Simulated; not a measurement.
## GaSb (F-43m): pressure against volume, fitted and tested on a withheld row

The database entry behind the starting cell differs from later determinations by our own check (about 0.4 % long), so it need not match the best structure at ambient conditions.

System: GaSb (F-43m), 1 Ga and 1 Sb in the cell. From the study “GaSb (F-43m): zone-centre modes under pressure”.

Method: DFT LDA, scalar-relativistic, plane waves, PAW; PAW set soft_1. Settings shared by all rows: cutoff 420 eV, 12×12×12 k-mesh, Gaussian occupations. Spin-orbit coupling is left out, which can matter for the heavy elements here. The PAW files were made for PBE; the program adapts parts of them to the functional of the run, but their partial waves stay those of PBE, an approximation that was not tested in this session. Only the zone centre was solved, so an instability at another wavevector cannot show here. The k mesh is shifted off Γ, so the gap on the mesh misses a band edge that lies there. The shift also lowers the symmetry that the program can use, which splits degenerate modes slightly; labels are left out.

Each row is one cell with its response, relaxed at fixed volume as far as symmetry leaves anything free; energies are extrapolated to zero smearing, and E0 is that at rest; shape and atoms are relaxed in each cell where symmetry leaves them free; all runs use 12×12×12 k points and Gaussian smearing of 0.015 eV.

The table, with one value held back:

```
volume (Å³/atom)  pressure (GPa)
          24.902            7.54
          25.455            5.66
          26.008               ?
          26.562            2.50
          27.115            1.18
          27.392            0.57
          27.669            0.00
          28.222           -1.06
          28.775           -1.99
          29.329           -2.83
```

**Question.** Fit the rows given and predict the pressure at volume = 26.008 Å³/atom.

**Law.** The bulk modulus is B = −dP/d ln V, and it changes with volume, so the pressure is fitted as a parabola in u = ln(V/27.392). In symbols, P = c0 + c1 u + c2 u², with pressure in GPa.

**Fit.** Least squares on 9 rows gives c0 = 0.56501, c1 = -59.2176 and c2 = 144.112.

```
volume (Å³/atom)          u  computed     fit  computed − fit
          24.902  -0.095303      7.54   7.518           0.022
          25.455  -0.073339      5.66   5.683          -0.023
          26.562  -0.030769      2.50   2.524          -0.024
          27.115  -0.010164      1.18   1.182          -0.002
          27.392          0      0.57   0.565           0.005
          27.669   0.010062      0.00  -0.016           0.016
          28.222   0.029851     -1.06  -1.074           0.014
          28.775   0.049256     -1.99  -2.002           0.012
          29.329   0.068326     -2.83  -2.808          -0.022
```

At V = 27.392, where u = 0, the slope gives B = −dP/d ln V = 59.2 GPa. The fit crosses zero pressure at u = 0.00977, V = 27.66 Å³/atom.

**Prediction.** At volume = 26.008 Å³/atom, u = -0.051847, so the law predicts 4.023 GPa. The computed value is 3.99 GPa, 0.033 below the prediction (0.8 % of it). The row lies between fitted rows, so this is an interpolation. The miss is 1.9 times the rms residual of the fit, 0.017.

Wall times in the study that this comes from, which may hold more runs than are used here (LDA, GaSb, 2 atoms, k-mesh 12×12×12, cutoff 420 eV), all on 4 threads of Arm Neoverse V2, shared host:

| run | runs | wall time |
| --- | --- | --- |
| cell relaxation | 11 | 6.3 to 11 s each |
| DFPT phonons | 10 | 28 to 30 s each |

[Logs are printed without paths, hosts, clocks, repeated set-up lines and the standing remarks that a program may print on its own settings, such as how far it seeks lower states.]

[Hosts, paths, dates, database ids (printed as entryN), source tags and the programs' standing remarks are cut or masked in the printed files.]
